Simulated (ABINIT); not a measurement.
# AlP (P6_3mc): G0W0 in ABINIT against the screening cutoff in the self-energy

Wanted: the cheapest screening cutoff in the self-energy that holds the gap of AlP (P6_3mc).

Program: ABINIT 10.8.3. Level of theory: LDA and many-body steps on it, plane waves. Results are calculated unless marked as measured.

**1. Set-up**

It takes space group P6_3mc (No. 186, hexagonal). Conventional cell: a = 3.863 Å, b = 3.863 Å, c = 6.341 Å, α = 90.00°, β = 90.00°, γ = 120.00°. Al has 4 P at 2.37 to 2.38 Å nearest. Nearest to P lie 4 Al at 2.37 to 2.38 Å. Farther neighbours are not listed.

The cell and positions are those that the Materials Project relaxed with its own functionals (PBE, PBE+U or r2SCAN), kept fixed. This is not the form that AlP usually takes at ambient conditions.

**2. Screening, 3×3×2 mesh, 194 bands, screening to 176.9 eV**

This step: ABINIT 10.8.3; RPA screening on LDA, plane waves, norm-conserving pseudopotentials.

The RPA dielectric matrix is built and inverted for each q.

File run.abi:

```
acell 3*1.0 Angstrom
rprim 
  3.863482788917 0.000000000021 0.000000000000
  -1.931741394477 3.345874242275 0.000000000000
  0.000000000000 0.000000000000 6.341443150000
ntypat 2
znucl 13 15
natom 4
typat 1 1 2 2
xred 
  0.333333333333 0.666666666667 0.000069000000
  0.666666666667 0.333333333333 0.500069000000
  0.333333333333 0.666666666667 0.374931000000
  0.666666666667 0.333333333333 0.874931000000
pp_dirpath "pseudos"
pseudos "Al.upf, P.upf"
ecut 18
ngkpt 3 3 2
nshiftk 1
shiftk 0 0 0
kptopt 1
chksymbreak 0
istwfk *1
occopt 1
irdwfk 1
optdriver 3
nband 194
ecuteps 6.5
inclvkb 2
awtr 1
symchi 1
indata_prefix "in"
outdata_prefix "out"
tmpdata_prefix "tmp"
```

Command:

```sh
> OMP_NUM_THREADS=1 mpirun -n 4 abinit run.abi > log
```

The log of the run:

```text
.Version 10.8.3 of ABINIT. v10.8.2 released Aug 2026.

 Symmetries : space group P6_3 m c (#186); Bravais hP (primitive hexag.)
[... echo of the input left out ...]
== DATASET  1 ==================================================================
-   mpi_nproc: 4, omp_nthreads: 1 (-1 if OMP is not activated)

--- !DatasetInfo
iteration_state: {dtset: 1, }
dimensions: {natom: 4, nkpt: 6, mband: 194, nsppol: 1, nspinor: 1, nspden: 1, mpw: 2040, }
cutoff_energies: {ecut:  18.0, pawecutdg:  -1.0, }
electrons: {nelect:   1.60000000E+01, charge:   0.00000000E+00, occopt:   1.00000000E+00, tsmear:   1.00000000E-02, }

 SCREENING: Calculation of the susceptibility and dielectric matrices

 Based on a program developped by R.W. Godby, V. Olevano, G. Onida, and L. Reining.
 Incorporated in ABINIT by V. Olevano, G.-M. Rignanese, and M. Torrent.
.Using double precision arithmetic ; gwpc =  8

[... cell and pseudopotentials left out ...]
--------------------------------------------------------------------------------

 ==== K-mesh for the wavefunctions ====
 Number of points in the irreducible wedge :     6
[... list of points left out ...]
 Together with 12 symmetry operations and time-reversal symmetry
 yields    18 points in the full Brillouin Zone.

 ==== Q-mesh for the screening function ====
 Number of points in the irreducible wedge :     6
[... list of points left out ...]
 Together with 12 symmetry operations and time-reversal symmetry
 yields    18 points in the full Brillouin Zone.

 setmesh: FFT mesh size selected  =    20x   20x   40
          total number of points  =        16000

 vcoul_init : cutoff-mode = AUXILIARY_FUNCTION
 q-points for optical limit:   1
     1)      0.000010    0.000020    0.000030

- screening: taking advantage of time-reversal symmetry
- Maximum band index for partially occupied states nbvw = 8
- Remaining bands to be divided among processors   nbcw = 186
- Number of bands treated by each node ~46

 Number of electrons calculated from density =   16.0000; Expected =   16.0000
 average of density, n =  0.028923
 r_s =    2.0209
 omega_plasma =   16.4051 [eV]

 calculating chi0 at frequencies [eV] :
  1    0.000000E+00    0.000000E+00
  2    0.000000E+00    1.640510E+01

--------------------------------------------------------------------------------
  q-point number  1        q = ( 0.000000, 0.000000, 0.000000) [r.l.u.]
--------------------------------------------------------------------------------
[... chi0 elements left out ...]
 For q-point:  0.000010 0.000020 0.000030
  dielectric constant =  11.8818
  dielectric constant without local fields =  13.5860

  Average fulfillment of the sum rule on Im[epsilon] for q-point    1 :     88.71  [%]
[... wings left out ...]
  q-point number  2        q = ( 0.333333, 0.000000, 0.000000) [r.l.u.]
--------------------------------------------------------------------------------
[... chi0 elements left out ...]
  Average fulfillment of the sum rule on Im[epsilon] for q-point    2 :     89.86  [%]

 [... 4 further q-points ...]
```

Run time: 14 s. Hardware: 4 MPI ranks of Arm Neoverse V2, shared host; peak memory 0.63 GiB; 55 s of CPU time.

Numbers from this step:

| Property | Result |
| --- | --- |
| ε∞ with local fields, on this mesh, along the program's q direction | 11.88 |
| the same without local fields | 13.59 |
| plasma frequency | 16.41 eV |
| plane waves in the screening matrix | 427 |

Local fields lower ε∞ by 13 %. On a Γ-centred mesh this coarse the value itself is usually too large, while a short band sum pulls it down.

**3. 0.7 Ha**

This step: G0W0 on LDA, plane waves, norm-conserving pseudopotentials.

run.abi, as its differences from that of step 2:

```diff
@@ -25,8 +25,17 @@
 irdwfk 1
-optdriver 3
+optdriver 4
 nband 194
-ecuteps 6.5
-inclvkb 2
-awtr 1
-symchi 1
+gwcalctyp 0
+ecutsigx 18
+symsigma 1
+nkptgw 2
+kptgw 
+  0.0000000000 0.0000000000 0.0000000000
+  0.3333333333 0.3333333333 0.0000000000
+bdgw 
+  7 10
+  6 11
+ecuteps 0.7
+irdscr 1
+ppmodel 1
 indata_prefix "in"
```

The log of the run:

```text
.Version 10.8.3 of ABINIT. v10.8.2 released Aug 2026.

 Symmetries : space group P6_3 m c (#186); Bravais hP (primitive hexag.)
[... echo of the input left out ...]
== DATASET  1 ==================================================================
-   mpi_nproc: 4, omp_nthreads: 1 (-1 if OMP is not activated)

--- !DatasetInfo
iteration_state: {dtset: 1, }
dimensions: {natom: 4, nkpt: 6, mband: 194, nsppol: 1, nspinor: 1, nspden: 1, mpw: 2040, }
cutoff_energies: {ecut:  18.0, pawecutdg:  -1.0, }
electrons: {nelect:   1.60000000E+01, charge:   0.00000000E+00, occopt:   1.00000000E+00, tsmear:   1.00000000E-02, }

 SIGMA: Calculation of the GW corrections

 Based on a program developped by R.W. Godby, V. Olevano, G. Onida, and L. Reining.
 Incorporated in ABINIT by V. Olevano, G.-M. Rignanese, and M. Torrent.
.Using double precision arithmetic ; gwpc =  8

[... cell and pseudopotentials left out ...]
--------------------------------------------------------------------------------

 ==== K-mesh for the wavefunctions ====
 Number of points in the irreducible wedge :     6
[... list of points left out ...]
 Together with 12 symmetry operations and time-reversal symmetry
 yields    18 points in the full Brillouin Zone.

 ==== Q-mesh for screening function ====
 Number of points in the irreducible wedge :     6
[... list of points left out ...]
 Together with 12 symmetry operations and time-reversal symmetry
 yields    18 points in the full Brillouin Zone.

 vcoul_init : cutoff-mode = AUXILIARY_FUNCTION
 q-points for optical limit:   1
     1)      0.000010    0.000020    0.000030
 setmesh: FFT mesh size selected  =    27x   27x   48
          total number of points  =        34992

 Number of electrons calculated from density =   16.0000; Expected =   16.0000
 average of density, n =  0.028923
 r_s =    2.0209
 omega_plasma =   16.4051 [eV]

 === KS Band Gaps ===
  >>>> For spin  1
   Minimum direct gap =   2.2566 [eV], located at k-point      :   0.0000  0.0000  0.0000
   Fundamental gap    =   2.1020 [eV], Top of valence bands at :   0.0000  0.0000  0.0000
                                       Bottom of conduction at :   0.3333  0.3333  0.0000
 SIGMA fundamental parameters:
 PLASMON POLE MODEL  1
 number of plane-waves for SigmaX                 1985
 number of plane-waves for SigmaC and W             23
 number of plane-waves for wavefunctions          1985
 number of bands                                   194
 number of independent spin polarizations            1
 number of spinorial components                      1
 number of k-points in IBZ                           6
 number of q-points in IBZ                           6
 number of symmetry operations                      12
 number of k-points in BZ                           18
 number of q-points in BZ                           18
 number of frequencies for dSigma/dE                 9
 frequency step for dSigma/dE [eV]                0.25
 number of omega for Sigma on real axis              0
 max omega for Sigma on real axis  [eV]           0.00
 zcut for avoiding poles [eV]                     0.10

 EPSILON^-1 parameters (SCR file):
 dimension of the eps^-1 matrix on file            427
 dimension of the eps^-1 matrix used                23
 number of plane-waves for wavefunctions          1985
 number of bands                                   194
 number of q-points in IBZ                           6
 number of frequencies                               2
 number of real frequencies                          1
 number of imag frequencies                          1

 matrix elements of self-energy operator (all in [eV])

 Perturbative Calculation

--- !SelfEnergy_ee
iteration_state: {dtset: 1, }
kpoint     : [   0.000,    0.000,    0.000, ]
spin       : 1
KS_gap     :    2.257
QP_gap     :    3.028
Delta_QP_KS:    0.771
data: !SigmaeeData |
     Band     E0 <VxcDFT>   SigX SigC(E0)      Z dSigC/dE  Sig(E)    E-E0       E
        7   4.125 -11.863 -14.118   2.193   0.793  -0.261 -11.912  -0.049   4.076
        8   4.125 -11.863 -14.118   2.193   0.793  -0.261 -11.912  -0.049   4.076
        9   6.382  -9.607  -5.102  -3.603   0.800  -0.250  -8.885   0.722   7.104
       10   7.173 -10.176  -5.506  -3.798   0.800  -0.251  -9.478   0.698   7.871

--- !SelfEnergy_ee
iteration_state: {dtset: 1, }
kpoint     : [   0.333,    0.333,    0.000, ]
spin       : 1
KS_gap     :    4.560
QP_gap     :    5.267
Delta_QP_KS:    0.707
data: !SigmaeeData |
     Band     E0 <VxcDFT>   SigX SigC(E0)      Z dSigC/dE  Sig(E)    E-E0       E
        6   1.501 -10.566 -13.352   2.519   0.776  -0.289 -10.773  -0.207   1.294
        7   1.501 -10.566 -13.352   2.519   0.776  -0.289 -10.773  -0.207   1.294
        8   1.667 -10.640 -13.428   2.502   0.779  -0.284 -10.863  -0.223   1.444
        9   6.227  -8.291  -4.201  -3.488   0.804  -0.243  -7.807   0.484   6.711
       10  10.133 -10.702  -5.455  -4.083   0.784  -0.276  -9.790   0.912  11.045
       11  10.133 -10.702  -5.455  -4.083   0.784  -0.276  -9.790   0.912  11.045

== END DATASET(S) ==============================================================
================================================================================

 -outvars: echo values of variables after computation  --------
           etotal      0.0000000000E+00
            nband         194
             nkpt           6
          spgroup         186
 [... the other variables as echoed above ...]

 Calculation completed.
```

Run time: 2.4 s. Hardware: 4 MPI ranks; peak memory 0.12 GiB.

Numbers from this step:

```
G0W0 gap on the points computed              : 2.635 eV
starting gap on the mesh                     : 2.102 eV
k of the valence top                         : 0, 0, 0
k of the conduction bottom                   : 0.3333, 0.3333, 0
Z at the valence top                         : 0.793
Z at the conduction bottom                   : 0.804
least direct G0W0 gap on the computed points : 3.028 eV
```

**4. 1.3 Ha**

run.abi, as its differences from that of step 3:

```diff
@@ -37,3 +37,3 @@
   6 11
-ecuteps 0.7
+ecuteps 1.3
 irdscr 1
```

The log of the run:

```text
.Version 10.8.3 of ABINIT. v10.8.2 released Aug 2026.

 Symmetries : space group P6_3 m c (#186); Bravais hP (primitive hexag.)
[... echo of the input left out ...]
== DATASET  1 ==================================================================
-   mpi_nproc: 4, omp_nthreads: 1 (-1 if OMP is not activated)

--- !DatasetInfo
iteration_state: {dtset: 1, }
dimensions: {natom: 4, nkpt: 6, mband: 194, nsppol: 1, nspinor: 1, nspden: 1, mpw: 2040, }
cutoff_energies: {ecut:  18.0, pawecutdg:  -1.0, }
electrons: {nelect:   1.60000000E+01, charge:   0.00000000E+00, occopt:   1.00000000E+00, tsmear:   1.00000000E-02, }

 SIGMA: Calculation of the GW corrections

 Based on a program developped by R.W. Godby, V. Olevano, G. Onida, and L. Reining.
 Incorporated in ABINIT by V. Olevano, G.-M. Rignanese, and M. Torrent.
.Using double precision arithmetic ; gwpc =  8

[... cell and pseudopotentials left out ...]
--------------------------------------------------------------------------------

 ==== K-mesh for the wavefunctions ====
 Number of points in the irreducible wedge :     6
[... list of points left out ...]
 Together with 12 symmetry operations and time-reversal symmetry
 yields    18 points in the full Brillouin Zone.

 ==== Q-mesh for screening function ====
 Number of points in the irreducible wedge :     6
[... list of points left out ...]
 Together with 12 symmetry operations and time-reversal symmetry
 yields    18 points in the full Brillouin Zone.

 vcoul_init : cutoff-mode = AUXILIARY_FUNCTION
 q-points for optical limit:   1
     1)      0.000010    0.000020    0.000030
 setmesh: FFT mesh size selected  =    27x   27x   48
          total number of points  =        34992

 Number of electrons calculated from density =   16.0000; Expected =   16.0000
[...]
number of omega for Sigma on real axis              0
 max omega for Sigma on real axis  [eV]           0.00
 zcut for avoiding poles [eV]                     0.10

 EPSILON^-1 parameters (SCR file):
 dimension of the eps^-1 matrix on file            427
 dimension of the eps^-1 matrix used                37
 number of plane-waves for wavefunctions          1985
 number of bands                                   194
 number of q-points in IBZ                           6
 number of frequencies                               2
 number of real frequencies                          1
 number of imag frequencies                          1

 matrix elements of self-energy operator (all in [eV])

 Perturbative Calculation

--- !SelfEnergy_ee
iteration_state: {dtset: 1, }
kpoint     : [   0.000,    0.000,    0.000, ]
spin       : 1
KS_gap     :    2.257
QP_gap     :    3.006
Delta_QP_KS:    0.750
data: !SigmaeeData |
     Band     E0 <VxcDFT>   SigX SigC(E0)      Z dSigC/dE  Sig(E)    E-E0       E
        7   4.125 -11.863 -14.118   2.043   0.783  -0.277 -12.029  -0.166   3.959
        8   4.125 -11.863 -14.118   2.043   0.783  -0.277 -12.029  -0.166   3.959
        9   6.382  -9.607  -5.102  -3.770   0.794  -0.260  -9.023   0.584   6.965
[...]
--- !SelfEnergy_ee
iteration_state: {dtset: 1, }
kpoint     : [   0.333,    0.333,    0.000, ]
spin       : 1
KS_gap     :    4.560
QP_gap     :    5.273
Delta_QP_KS:    0.713
data: !SigmaeeData |
     Band     E0 <VxcDFT>   SigX SigC(E0)      Z dSigC/dE  Sig(E)    E-E0       E
[...]
10  10.133 -10.702  -5.455  -4.247   0.776  -0.289  -9.926   0.776  10.909
       11  10.133 -10.702  -5.455  -4.247   0.776  -0.289  -9.926   0.776  10.909

== END DATASET(S) ==============================================================
================================================================================

 -outvars: echo values of variables after computation  --------
           etotal      0.0000000000E+00
            nband         194
             nkpt           6
          spgroup         186
 [... the other variables as echoed above ...]

 Calculation completed.
```

Wall time 2.3 s (4 MPI ranks); peak memory 0.11 GiB; 9 s of CPU time.

This step gave:

```yaml
g0w0_gap_on_the_points_computed: 2.663 eV
starting_gap_on_the_mesh: 2.102 eV
k_of_the_valence_top: 0, 0, 0
k_of_the_conduction_bottom: 0.3333, 0.3333, 0
z_at_the_valence_top: 0.783
z_at_the_conduction_bottom: 0.801
least_direct_g0w0_gap_on_the_computed_points: 3.006 eV
```

**5. 2.3 Ha**

The self-energy is evaluated for the states that the input lists, and the levels follow from it, in one-shot runs by the linearised quasiparticle equation.

run.abi, as its differences from that of step 4:

```diff
@@ -37,3 +37,3 @@
   6 11
-ecuteps 1.3
+ecuteps 2.3
 irdscr 1
```

The log of the run:

```text
.Version 10.8.3 of ABINIT. v10.8.2 released Aug 2026.

 Symmetries : space group P6_3 m c (#186); Bravais hP (primitive hexag.)
[... echo of the input left out ...]
== DATASET  1 ==================================================================
-   mpi_nproc: 4, omp_nthreads: 1 (-1 if OMP is not activated)

--- !DatasetInfo
iteration_state: {dtset: 1, }
dimensions: {natom: 4, nkpt: 6, mband: 194, nsppol: 1, nspinor: 1, nspden: 1, mpw: 2040, }
cutoff_energies: {ecut:  18.0, pawecutdg:  -1.0, }
[...]
Band     E0 <VxcDFT>   SigX SigC(E0)      Z dSigC/dE  Sig(E)    E-E0       E
[...]
10  10.133 -10.702  -5.455  -4.627   0.766  -0.306 -10.228   0.474  10.607
       11  10.133 -10.702  -5.455  -4.627   0.766  -0.306 -10.228   0.474  10.607

== END DATASET(S) ==============================================================
================================================================================

 -outvars: echo values of variables after computation  --------
           etotal      0.0000000000E+00
            nband         194
             nkpt           6
          spgroup         186
 [... the other variables as echoed above ...]

 Calculation completed.
```

Elapsed: 3.5 s, on 4 MPI ranks; peak memory 0.48 GiB; 14 s of CPU time.

Numbers from this step:

```
G0W0 gap on the points computed              : 2.816 eV
starting gap on the mesh                     : 2.102 eV
k of the valence top                         : 0, 0, 0
k of the conduction bottom                   : 0.3333, 0.3333, 0
least direct G0W0 gap on the computed points : 3.128 eV
```

The gap on the mesh goes from 2.10 eV to 2.82 eV, a correction of +0.71 eV.

(Part 1 of 2 ends here.)

[Paths, hosts, dates, memory and timing lines, banners, echoed tables and standing remarks are left out of the program output.]

[Logs are printed without paths, hosts, clocks, repeated set-up lines and the standing remarks that a program may print on its own settings, such as how far it seeks lower states.]

[Runs of the session that timed out or met a known fault of the program may be left out.]

[Hosts, paths, dates, database ids (printed as entryN), source tags and the programs' standing remarks are cut or masked in the printed files.]

[G0W0 gaps are taken among the corrected bands and points alone; a level outside them can change the order at an edge.]

[Where the unnamed code stands beside ABINIT at settings called matched, ABINIT's density can come from a denser mesh and the files from another edition; pairs whose starting gaps differed by over 0.03 eV were left out, so agreement reads better than it is.]
